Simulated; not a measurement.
Records of electronic-structure calculations.

## Pnnm (COD entry) AlH3, size series (2880 atoms): a single point

The cell holds 2880 atoms: 720 Al and 2160 H. Its edges and angles: a = 32.284 Å, b = 29.422 Å, c = 28.875 Å, α = 90.0°, β = 90.0°, γ = 90.0°. It derives from AlH3 (Pnnm, COD entry), repeated 6×4×5. Pnnm (COD entry) AlH3 (cell 5.381, 7.356, 5.775, 90, 90, 90), 6 x 4 x 5 conventional cells; ideal positions.

* method: Kohn-Sham DFT, PBE, PAW (set soft_2), localised support functions (medium) (and 4 further levels or steps)
* program: unnamed code
* settings of one run: cutoff 420 eV, 1×1×1 k-mesh, Gaussian occupations, smearing width 0.025 eV, threads 32, repeats 1×1×1, support accuracy medium, density matrix full, support spacing 0.237286 Å, support radius 3.37106 Å
* cost: 5 runs, 96 s in all on 1 × NVIDIA GB200 with 32 threads of Arm Neoverse V2, shared host (the runs of this entry)
* notes: One k-point samples the zone, so gaps and level spacings can miss the band edges. The program’s warnings: band table not solved further and symmetry auto disabled.
* free energy per atom: -146.2440 eV/atom
* density: 1.308 g/cm³
* pressure: 0.1795 GPa
* r.m.s. force component: 0.3615 eV/Å
* spacing of highest filled and lowest empty level: 3.122 eV
* wall time of the 5 DFT runs: 96 s

Between filled and empty levels lie 3.12 eV (at Γ alone); a semilocal functional tends to put such gaps too low. By these cutoffs all Al atoms have 6 and all H atoms have 2 bonded neighbours.

[Hosts, paths, dates, database ids (printed as entryN), source tags and the programs' standing remarks are cut or masked in the printed files.]
